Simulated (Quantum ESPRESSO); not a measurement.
# Angle-resolved view of bilayer P, part 9 of 11

Wanted: the bands by layer, the work function or ionisation potential, and valence spectra of bilayer P.

Quantum ESPRESSO 7.5; DFT, PBE, plane waves, ultrasoft GBRV pseudopotentials, scalar-relativistic.

So far. Step 2 (The crystal that the slab is cut from: self-consistent …): The run ends at a pressure of 2.06 GPa, with forces up to 0.11 eV/Å. Step 4 (Projected DOS and spectra): The DOS rests on a finite mesh, so a small value at the Fermi level is uncertain. At the Fermi level the DOS is 0.17 states/eV a cell, a small value.

## (11) Before relaxation: planar potential

pp.x writes the bare plus Hartree potential and average.x takes its planar mean, whose flat part in the vacuum is the vacuum level.

The input, pp.in:

```
&inputpp
  prefix = 'pes'
  outdir = './tmp'
  filplot = 'v.dat'
  plot_num = 11
/
```

The input, average.in:

```
1
v.dat
1.0
400
3
3.779
```

Launch:

```
$ OMP_NUM_THREADS=1 pp.x -in pp.in > pp.out
$ OMP_NUM_THREADS=1 average.x < average.in > average.out
```

The program printed:

```text
[banner, memory and clock lines left out]
Program POST-PROC v.7.5 starts

          URL

     ./tmp/pes.save/

     IMPORTANT: XC functional enforced from input :
     Exchange-correlation= PBE
                           (   1   4   3   4   0   0   0)
     Any further DFT definition will be discarded
     Please, verify this is what you really want

     G-vector sticks info

     negative rho (up, down):  3.148E-04 0.000E+00

     Calling punch_plot, plot_num =  11
     Writing data to file  v.dat
     Message from routine chdens:
     namelist plot not found or invalid, exiting
```

The job ended after 2.3 s (1 MPI rank of Arm Neoverse N1, shared host).

This step gave:

* ionisation potential, upper face: 4.525 eV
* upper vacuum level less the lowest empty level (Kohn–Sham affinity): 4.252 eV
* ionisation potential, lower face: 4.525 eV

From the valence-band maximum. Planar mean, electrostatic potential against z:

| z (Å) | planar mean, electrostatic potential (eV) |
| --- | --- |
| 0.0 | 4.53 |
| 0.5 | 4.53 |
| 1.0 | 4.53 |
| 1.5 | 4.53 |
| 2.0 | 4.53 |
| 2.5 | 4.53 |
| 3.0 | 4.53 |
| 3.5 | 4.52 |
| 4.0 | 4.52 |
| 4.5 | 4.52 |
| 5.0 | 4.49 |
| 5.5 | 4.37 |
| 6.0 | 3.84 |
| 6.5 | 1.47 |
| 7.0 | -7.82 |
| 7.5 | -17.8 |
| 8.0 | -8.70 |
| 8.5 | -0.835 |
| 9.0 | -5.35 |
| 9.5 | -17.1 |
| 10.0 | -11.7 |
| 10.5 | -0.0527 |
| 11.0 | 3.20 |
| 11.5 | 2.82 |
| 12.0 | -1.99 |
| 12.5 | -14.9 |
| 13.0 | -15.0 |
| 13.5 | -2.97 |
| 14.0 | -1.60 |
| 14.5 | -12.2 |
| 15.0 | -16.9 |
| 15.5 | -4.34 |
| 16.0 | 2.43 |
| 16.5 | 4.06 |
| 17.0 | 4.42 |
| 17.5 | 4.50 |
| 18.0 | 4.52 |
| 18.5 | 4.52 |
| 19.0 | 4.52 |
| 19.5 | 4.53 |
| 20.0 | 4.53 |
| 20.5 | 4.53 |
| 21.0 | 4.53 |
| 21.5 | 4.53 |
| 22.0 | 4.53 |

## (12) Before relaxation: bands

The bands are solved at chosen points on the fixed potential, and their plane-wave coefficients give each state's share by layer.

The input, bands.in:

```
&control
  calculation = 'bands'
  prefix = 'pes'
  outdir = './tmp'
  pseudo_dir = './pp'
  verbosity = 'high'
/
&system
  ibrav = 0
  nat = 8
  ntyp = 1
  ecutwfc = 40.0
  ecutrho = 200.0
  occupations = 'smearing'
  nbnd = 30
  smearing = 'fd'
  degauss = 0.00147
/
&electrons
  conv_thr = 8e-09
  mixing_beta = 0.3
  electron_maxstep = 120
  mixing_mode = 'local-TF'
  diago_full_acc = .true.
/
ATOMIC_SPECIES
P 30.9738 p_pbe_v1.5.uspp.F.UPF
CELL_PARAMETERS angstrom
 4.379300000 0.000000000 0.000000000
 0.000000000 3.316400000 0.000000000
 0.000000000 0.000000000 22.372768160
ATOMIC_POSITIONS crystal
P 0.419320000 0.500000000 0.664771031
P 0.080680000 0.000000000 0.664771031
P 0.919320000 0.000000000 0.569531669
P 0.580680000 0.500000000 0.569531669
P 0.419320000 0.000000000 0.430468331
P 0.080680000 0.500000000 0.430468331
P 0.919320000 0.500000000 0.335228969
P 0.580680000 0.000000000 0.335228969
K_POINTS crystal
48
 0.50000000 0.00000000 0.00000000 1
 0.45000000 0.00000000 0.00000000 1
 0.40000000 0.00000000 0.00000000 1
 0.35000000 0.00000000 0.00000000 1
 0.30000000 0.00000000 0.00000000 1
 0.25000000 0.00000000 0.00000000 1
 ! [... 40 more points ...]
 0.50000000 0.07142857 0.00000000 1
 0.50000000 0.03571429 0.00000000 1
```

Launch:

```
$ OMP_NUM_THREADS=1 mpirun -n 8 pw.x -nk 8 -in bands.in > bands.out
```

The program printed:

```text
[banner, memory and clock lines left out]
Program PWSCF v.7.5 starts

          URL

     Atomic positions and unit cell read from directory:
     ./tmp/pes.save/

     Message from routine setup:
     using ibrav=0 with symmetry is DISCOURAGED, use correct ibrav instead

     G-vector sticks info

     bravais-lattice index     =            0
     lattice parameter (alat)  =       8.2757  a.u.
     unit-cell volume          =    2192.7440 (a.u.)^3
     number of atoms/cell      =            8
     number of atomic types    =            1
     number of electrons       =        40.00
     number of Kohn-Sham states=           30
     kinetic-energy cutoff     =      40.0000  Ry
     charge density cutoff     =     200.0000  Ry
     Exchange-correlation=  SLA  PW   PBX  PBC
                           (   1   4   3   4   0   0   0)

     celldm(1)=   8.275678  celldm(2)=   0.000000  celldm(3)=   0.000000
     celldm(4)=   0.000000  celldm(5)=   0.000000  celldm(6)=   0.000000

     crystal axes: (cart. coord. in units of alat)
               a(1) = (   1.000000   0.000000   0.000000 )
               a(2) = (   0.000000   0.757290   0.000000 )
               a(3) = (   0.000000   0.000000   5.108754 )

     reciprocal axes: (cart. coord. in units 2 pi/alat)
               b(1) = (  1.000000  0.000000  0.000000 )
               b(2) = (  0.000000  1.320498  0.000000 )
               b(3) = (  0.000000  0.000000  0.195742 )

     PseudoPot. # 1 for P  read from file:
     ./pp/p_pbe_v1.5.uspp.F.UPF
     Pseudo is Ultrasoft + core correction, Zval =  5.0
     Generated by new atomic code, or converted to UPF format
     Using radial grid of  903 points,  6 beta functions with:
                l(1) =   0
                l(2) =   0
                l(3) =   1
                l(4) =   1
                l(5) =   2
                l(6) =   2
     Q(r) pseudized with  8 coefficients,  rinner =    1.300   1.300   1.300
                                                       1.300   1.300

     atomic species   valence    mass     pseudopotential
     P                 5.00    30.97380     P ( 1.00)

      8 Sym. Ops., with inversion, found ( 6 have fractional translation)

                                    s                        frac. trans.

      isym =  1     identity

 cryst.   s( 1) = (     1          0          0      )
                  (     0          1          0      )
                  (     0          0          1      )

 cart.    s( 1) = (  1.0000000  0.0000000  0.0000000 )
                  (  0.0000000  1.0000000  0.0000000 )
                  (  0.0000000  0.0000000  1.0000000 )

      isym =  2     180 deg rotation - cart. axis [0,0,1]

 cryst.   s( 2) = (    -1          0          0      )    f =(  0.5000000 )
                  (     0         -1          0      )       (  0.5000000 )
                  (     0          0          1      )       (  0.0000000 )

 cart.    s( 2) = ( -1.0000000  0.0000000  0.0000000 )    f =(  0.5000000 )
                  (  0.0000000 -1.0000000  0.0000000 )       (  0.3786450 )
                  (  0.0000000  0.0000000  1.0000000 )       (  0.0000000 )

      isym =  3     180 deg rotation - cart. axis [0,1,0]

 cryst.   s( 3) = (    -1          0          0      )    f =(  0.0000000 )
                  (     0          1          0      )       (  0.5000000 )
                  (     0          0         -1      )       (  0.0000000 )

 cart.    s( 3) = ( -1.0000000  0.0000000  0.0000000 )    f =(  0.0000000 )
                  (  0.0000000  1.0000000  0.0000000 )       (  0.3786450 )
                  (  0.0000000  0.0000000 -1.0000000 )       (  0.0000000 )

      isym =  4     180 deg rotation - cart. axis [1,0,0]

 cryst.   s( 4) = (     1          0          0      )    f =( -0.5000000 )
                  (     0         -1          0      )       (  0.0000000 )
                  (     0          0         -1      )       (  0.0000000 )

 cart.    s( 4) = (  1.0000000  0.0000000  0.0000000 )    f =( -0.5000000 )
                  (  0.0000000 -1.0000000  0.0000000 )       (  0.0000000 )
                  (  0.0000000  0.0000000 -1.0000000 )       (  0.0000000 )

      isym =  5     inversion

 cryst.   s( 5) = (    -1          0          0      )    f =(  0.0000000 )
                  (     0         -1          0      )       (  0.5000000 )
                  (     0          0         -1      )       (  0.0000000 )

 cart.    s( 5) = ( -1.0000000  0.0000000  0.0000000 )    f =(  0.0000000 )
                  (  0.0000000 -1.0000000  0.0000000 )       (  0.3786450 )
                  (  0.0000000  0.0000000 -1.0000000 )       (  0.0000000 )

      isym =  6     inv. 180 deg rotation - cart. axis [0,0,1]

 cryst.   s( 6) = (     1          0          0      )    f =( -0.5000000 )
                  (     0          1          0      )       (  0.0000000 )
                  (     0          0         -1      )       (  0.0000000 )

 cart.    s( 6) = (  1.0000000  0.0000000  0.0000000 )    f =( -0.5000000 )
                  (  0.0000000  1.0000000  0.0000000 )       (  0.0000000 )
                  (  0.0000000  0.0000000 -1.0000000 )       (  0.0000000 )

      isym =  7     inv. 180 deg rotation - cart. axis [0,1,0]

 cryst.   s( 7) = (     1          0          0      )
                  (     0         -1          0      )
                  (     0          0          1      )

 cart.    s( 7) = (  1.0000000  0.0000000  0.0000000 )
                  (  0.0000000 -1.0000000  0.0000000 )
                  (  0.0000000  0.0000000  1.0000000 )

      isym =  8     inv. 180 deg rotation - cart. axis [1,0,0]

 cryst.   s( 8) = (    -1          0          0      )    f =(  0.5000000 )
                  (     0          1          0      )       (  0.5000000 )
                  (     0          0          1      )       (  0.0000000 )

 cart.    s( 8) = ( -1.0000000  0.0000000  0.0000000 )    f =(  0.5000000 )
                  (  0.0000000  1.0000000  0.0000000 )       (  0.3786450 )
                  (  0.0000000  0.0000000  1.0000000 )       (  0.0000000 )

   Cartesian axes

     site n.     atom                  positions (alat units)
         1        P      tau(   1) = (   0.4193200   0.3786450   3.3961519  )
         2        P      tau(   2) = (   0.0806800   0.0000000   3.3961519  )
         3        P      tau(   3) = (   0.9193200   0.0000000   2.9095974  )
         4        P      tau(   4) = (   0.5806800   0.3786450   2.9095974  )
         5        P      tau(   5) = (   0.4193200   0.0000000   2.1991570  )
         6        P      tau(   6) = (   0.0806800   0.3786450   2.1991570  )
         7        P      tau(   7) = (   0.9193200   0.3786450   1.7126025  )
[...]
k(   12) = (   0.0000000   0.0471607   0.0000000), wk =   0.0416667
        k(   13) = (   0.0000000   0.0943213   0.0000000), wk =   0.0416667
        k(   14) = (   0.0000000   0.1414819   0.0000000), wk =   0.0416667
        k(   15) = (   0.0000000   0.1886426   0.0000000), wk =   0.0416667
        k(   16) = (   0.0000000   0.2358032   0.0000000), wk =   0.0416667
[...]
cryst. coord.
[...]
k(   41) = (   0.5000000   0.2857143   0.0000000), wk =   0.0416667
        k(   42) = (   0.5000000   0.2500000   0.0000000), wk =   0.0416667
        k(   43) = (   0.5000000   0.2142857   0.0000000), wk =   0.0416667
        k(   44) = (   0.5000000   0.1785714   0.0000000), wk =   0.0416667
        k(   45) = (   0.5000000   0.1428571   0.0000000), wk =   0.0416667
        k(   46) = (   0.5000000   0.1071429   0.0000000), wk =   0.0416667
        k(   47) = (   0.5000000   0.0714286   0.0000000), wk =   0.0416667
        k(   48) = (   0.5000000   0.0357143   0.0000000), wk =   0.0416667

     Dense  grid:   104675 G-vectors     FFT dimensions: (  40,  30, 192)

     Smooth grid:    75031 G-vectors     FFT dimensions: (  36,  30, 180)

     Dynamical RAM for                 wfc:       4.29 MB

     Dynamical RAM for     wfc (w. buffer):       4.29 MB

     Dynamical RAM for           str. fact:       1.60 MB

     Dynamical RAM for           local pot:       0.00 MB

     Dynamical RAM for          nlocal pot:      20.58 MB

     Dynamical RAM for                qrad:       1.14 MB

     Dynamical RAM for          rho,v,vnew:      10.07 MB

     Dynamical RAM for           G-vectors:       6.56 MB

     Dynamical RAM for          h,s,v(r/c):       0.16 MB

     Dynamical RAM for          <psi|beta>:       0.07 MB

     Dynamical RAM for                 psi:       8.58 MB

     Dynamical RAM for                hpsi:       8.58 MB

     Dynamical RAM for                spsi:       8.58 MB

     Dynamical RAM for      wfcinit/wfcrot:       8.60 MB

     Dynamical RAM for           addusdens:      40.13 MB

     The potential is recalculated from file :
     ./tmp/pes.save/charge-density

     negative rho (up, down):  3.148E-04 0.000E+00
     Starting wfcs are   32 randomized atomic wfcs

     Band Structure Calculation
     Davidson diagonalization with overlap

     Computing kpt #:     1  of     6 on this pool

     Computing kpt #:     2  of     6 on this pool

     Computing kpt #:     3  of     6 on this pool
     c_bands:  1 eigenvalues not converged

     Computing kpt #:     4  of     6 on this pool
     c_bands:  1 eigenvalues not converged

     Computing kpt #:     5  of     6 on this pool

     Computing kpt #:     6  of     6 on this pool

     ethr =  2.00E-11,  avg # of iterations = 99.8

     End of band structure calculation

          k = 0.5000 0.0000 0.0000 (  9352 PWs)   bands (ev):

   -13.2642 -13.2642 -13.1945 -13.1945  -8.1503  -8.1503  -7.7484  -7.7484
    -3.0148  -3.0148  -1.9900  -1.9900  -1.9400  -1.9400  -1.9242  -1.9242
    -0.3497  -0.3497  -0.1332  -0.1332   2.6661   2.6661   2.7074   2.7074
     3.9059   3.9059   4.0478   4.0478   4.1173   4.1173

          k = 0.4500 0.0000 0.0000 (  9342 PWs)   bands (ev):

   -13.4850 -13.4109 -13.0224 -12.9867  -8.3651  -7.9941  -7.8779  -7.4786
    -3.2859  -2.7224  -2.1903  -2.1359  -2.0927  -1.8228  -1.8132  -1.6569
    -0.7641  -0.5461   0.0416   0.2202   2.5736   2.6397   2.6459   2.7660
     3.7684   3.8509   3.9405   4.1096   4.2245   4.3248

          k = 0.4000 0.0000 0.0000 (  9360 PWs)   bands (ev):

   -13.6968 -13.6100 -12.7859 -12.7783  -8.5286  -8.1817  -7.5822  -7.1787
    -3.5279  -2.5106  -2.3490  -2.2866  -2.2307  -1.6865  -1.6751  -1.5126
    -1.0672  -0.9768   0.3495   0.4718   2.4588   2.5416   2.5615   2.7712
     3.6113   3.6823   3.8296   4.3430   4.3455   4.5241

          k = 0.3500 0.0000 0.0000 (  9356 PWs)   bands (ev):

   -13.8908 -13.7945 -12.5829 -12.5547  -8.6341  -8.3288  -7.2464  -6.8574
    -3.7358  -2.7207  -2.4291  -2.3630  -2.0908  -1.8273  -1.5729  -1.5383
    -1.3809  -0.9099   0.5105   0.5494   2.3996   2.4406   2.4996   2.7227
     3.3315   3.6508   3.7656   4.0592   4.6210   4.6884

          k = 0.3000 0.0000 0.0000 (  9369 PWs)   bands (ev):

   -14.0639 -13.9605 -12.4096 -12.3382  -8.6777  -8.4260  -6.8819  -6.5260
    -3.9037  -2.9578  -2.5593  -2.4853  -2.2748  -2.0700  -1.4890  -1.4761
    -1.4173  -0.6091   0.4148   0.4648   2.2920   2.5065   2.5477   2.6374
     3.0322   3.6722   3.7078   3.7506   4.9343   4.9440

          k = 0.2500 0.0000 0.0000 (  9389 PWs)   bands (ev):

   -14.2136 -14.1048 -12.2658 -12.1457  -8.6597  -8.4716  -6.4962  -6.2013
[...]
2.7578   3.3569   3.7401   3.7798   5.2082   5.2748

          k = 0.2000 0.0000 0.0000 (  9403 PWs)   bands (ev):

[...]
2.9244   3.0134   3.8429   3.8433   5.3424   5.4240

          k = 0.1500 0.0000 0.0000 (  9407 PWs)   bands (ev):

[...]
3.0264   3.1220   3.9263   3.9630   5.2308   5.2746

          k = 0.1000 0.0000 0.0000 (  9397 PWs)   bands (ev):

[...]
3.1433   3.2752   4.0090   4.0776   5.1024   5.1627

          k = 0.0500 0.0000 0.0000 (  9417 PWs)   bands (ev):

[...]
3.2130   3.3698   4.0702   4.1610   5.0178   5.0926

          k = 0.0000 0.0000 0.0000 (  9433 PWs)   bands (ev):

[...]
3.2359   3.4016   4.0929   4.1917   4.9887   5.0686

          k = 0.0000 0.0472 0.0000 (  9421 PWs)   bands (ev):

[...]
3.3667   3.5308   3.9892   4.1005   5.0086   5.0854

          k = 0.0000 0.0943 0.0000 (  9411 PWs)   bands (ev):

[...]
3.7175   3.7204   3.8539   3.8738   5.0629   5.1357

          k = 0.0000 0.1415 0.0000 (  9389 PWs)   bands (ev):

[...]
3.3533   3.5091   4.2032   4.3211   5.1435   5.2186

          k = 0.0000 0.1886 0.0000 (  9383 PWs)   bands (ev):

[...]
3.7668   3.9410   4.6525   4.6983   5.2241   5.3301

          k = 0.0000 0.2358 0.0000 (  9389 PWs)   bands (ev):

[...]
4.5192   4.6578   4.6657   4.7589   5.0150   5.3472

[...]
k = 0.5000 0.3773 0.0000 (  9344 PWs)   bands (ev):

[...]
4.3083   4.3083   4.5781   4.5781   6.0225   6.0225

          k = 0.5000 0.3301 0.0000 (  9330 PWs)   bands (ev):

[...]
4.2649   4.2649   4.7721   4.7721   6.0522   6.0522

          k = 0.5000 0.2830 0.0000 (  9322 PWs)   bands (ev):

[...]
4.1829   4.1829   4.8977   4.8977   5.8633   5.8633

          k = 0.5000 0.2358 0.0000 (  9340 PWs)   bands (ev):

[...]
4.0319   4.0319   4.9056   4.9056   5.4107   5.4107

          k = 0.5000 0.1886 0.0000 (  9348 PWs)   bands (ev):

[...]
3.8045   3.8045   4.6314   4.6314   4.9614   4.9614

          k = 0.5000 0.1415 0.0000 (  9364 PWs)   bands (ev):

[...]
-3.1326  -3.1326  -2.9854  -2.9854  -2.8576  -2.8576  -1.8558  -1.8558
    -0.1057  -0.1057  -0.0699  -0.0699   3.1302   3.1302   3.2776   3.2776
     3.6551   3.6551   4.2613   4.2613   4.6414   4.6414

          k = 0.5000 0.0943 0.0000 (  9368 PWs)   bands (ev):

   -13.2064 -13.2064 -13.1368 -13.1368  -8.1172  -8.1172  -7.7212  -7.7212
    -2.9896  -2.9896  -2.5458  -2.5458  -2.4994  -2.4994  -1.8813  -1.8813
    -0.1547  -0.1547  -0.0352  -0.0352   2.9204   2.9204   2.9968   2.9968
     3.7443   3.7443   4.0376   4.0376   4.4217   4.4217

          k = 0.5000 0.0472 0.0000 (  9354 PWs)   bands (ev):

   -13.2497 -13.2497 -13.1800 -13.1800  -8.1418  -8.1418  -7.7414  -7.7414
    -3.0066  -3.0066  -2.1554  -2.1554  -2.1138  -2.1138  -1.9010  -1.9010
    -0.2764  -0.2764  -0.0884  -0.0884   2.7396   2.7396   2.7792   2.7792
     3.8823   3.8823   3.9617   3.9617   4.2483   4.2483

     XML data file, pseudopotentials, collected wavefunctions

                                        0.00s GPU  (     681 calls)
```

It took 2.9 min on 8 MPI ranks; 23 min of CPU time.

A(k,E), total over k along the path and E. Zero: valence-band maximum.

Ten even steps from '_' (0.0 eV⁻¹) to '@' (9.0 eV⁻¹), each cell a mean:
```
==++==--::....++::__..----==..__--**==::____--::..==========
__..::::------..==____==----....==..--******--------==**==..
**++==++--..__::..::::::++::==++....==........__________==**
..::==--====--::..::::..::++##--..==..____________________..
________..--::::..::--::::====****::________________________
__________..::::..____....__________________________________
__________..........________________________________________
..----::..........::::______________________________________
==____--::..________..--..__________________________--****++
::......--..______......--..____..----==++==------====....::
__--..----++==--......::::==--==++==----::::--::::--________
::++++--..::--==::......::--====..____________..::..........
@@==--__________::::::::--==****..______________::--::::++@@
..==++==..________..::..::--::::**::__________..--::....++..
::....--==----::____..::::______..++::______..==::..::**++--
....__..----::----::::..__________..++--____==::______==____
____....::==++++**==....::--====::__..==++++::______--..____
__________......::++++======----++**==++%%##..____::--______
____________..::::--==--..________..--------==----++________
__________::........::______________________::====..________
______..::____________..____________________________________
______::______________..____________________________________
```
Columns: k along the path (Å⁻¹) from 0 to 3.33; rows upwards: E (eV) from -7.56 to 2.76.

Peaks of A(k,E) at the labelled points: for each region the eleven nearest the zero at most, each over 6 % of that point's highest, and the highest may be left out; weight and spread sum the levels within three half widths or 0.3 eV, so near peaks share levels. Peaks of the spectral function, the first 40 of 76 rows:

| point | weight on | E (eV) | A (1/eV) | weight near the peak | rms spread of levels (eV) |
| --- | --- | --- | --- | --- | --- |
| X | total | -4.12 | 6.542 | 2 | 0 |
| X | total | -3.04 | 17.77 | 6 | 0.028 |
| X | total | -1.44 | 7.619 | 4 | 0.108 |
| X | total | -1.24 | 7.609 | 4 | 0.108 |
| X | total | 1.58 | 12.31 | 4 | 0.021 |
| X | top | -4.12 | 1.994 | 0.608 | 0 |
| X | top | -3.04 | 6.006 | 1.961 | 0.023 |
| X | top | -1.44 | 2.781 | 1.403 | 0.108 |
| X | top | -1.24 | 2.552 | 1.403 | 0.108 |
| X | top | 1.6 | 3.742 | 1.203 | 0.019 |
| X | middle | -4.12 | 2.554 | 0.783 | 0 |
| X | middle | -3.08 | 6.079 | 2.078 | 0.031 |
| X | middle | -1.44 | 2.056 | 1.194 | 0.107 |
| X | middle | -1.24 | 2.504 | 1.194 | 0.107 |
| X | middle | 1.58 | 4.977 | 1.594 | 0.016 |
| Γ | total | -2.56 | 4.148 | 2 | 0.113 |
| Γ | total | -2.32 | 5.181 | 4 | 0.19 |
| Γ | total | -2.2 | 5.576 | 3 | 0.117 |
| Γ | total | -0.8 | 3.352 | 1 | 0 |
| Γ | total | 0 | 3.762 | 2 | 0.137 |
| Γ | total | 0.28 | 3.847 | 2 | 0.137 |
| Γ | total | 0.88 | 6.401 | 3 | 0.125 |
| Γ | total | 1.12 | 4.228 | 3 | 0.125 |
| Γ | total | 2.16 | 4.268 | 2 | 0.083 |
| Γ | total | 2.28 | 4.295 | 2 | 0.083 |
| Γ | top | -2.56 | 1.3 | 0.625 | 0.113 |
| Γ | top | -2.34 | 1.559 | 1.18 | 0.19 |
| Γ | top | -2.2 | 1.613 | 0.862 | 0.117 |
| Γ | top | -0.8 | 1.096 | 0.328 | 0 |
| Γ | top | 0 | 1.192 | 0.636 | 0.137 |
| Γ | top | 0.28 | 1.228 | 0.636 | 0.137 |
| Γ | top | 0.88 | 1.966 | 0.963 | 0.128 |
| Γ | top | 1.14 | 1.444 | 0.963 | 0.128 |
| Γ | top | 2.14 | 1.418 | 0.635 | 0.083 |
| Γ | top | 2.28 | 1.313 | 0.635 | 0.083 |
| Γ | middle | -2.56 | 1.548 | 0.751 | 0.113 |
| Γ | middle | -2.32 | 2.07 | 1.64 | 0.188 |
| Γ | middle | -2.2 | 2.349 | 1.276 | 0.116 |
| Γ | middle | -2.1 | 2.227 | 1.276 | 0.116 |
| Γ | middle | -0.8 | 1.16 | 0.344 | 0 |

Levels are drawn here with a half width of 0.1 eV, so heights of A(k,E) don't compare between steps with other widths.

(Continued in part 10 of 11.)

[Logs are printed without paths, hosts, clocks, repeated set-up lines and the standing remarks that a program may print on its own settings, such as how far it seeks lower states.]

[Hosts, paths, dates, database ids (printed as entryN), source tags and the programs' standing remarks are cut or masked in the printed files.]

[Maps of the electrostatic potential energy from the unnamed code leave out the sawtooth potential of an applied field or a dipole correction, so their vacuum need not be flat; work functions include it.]
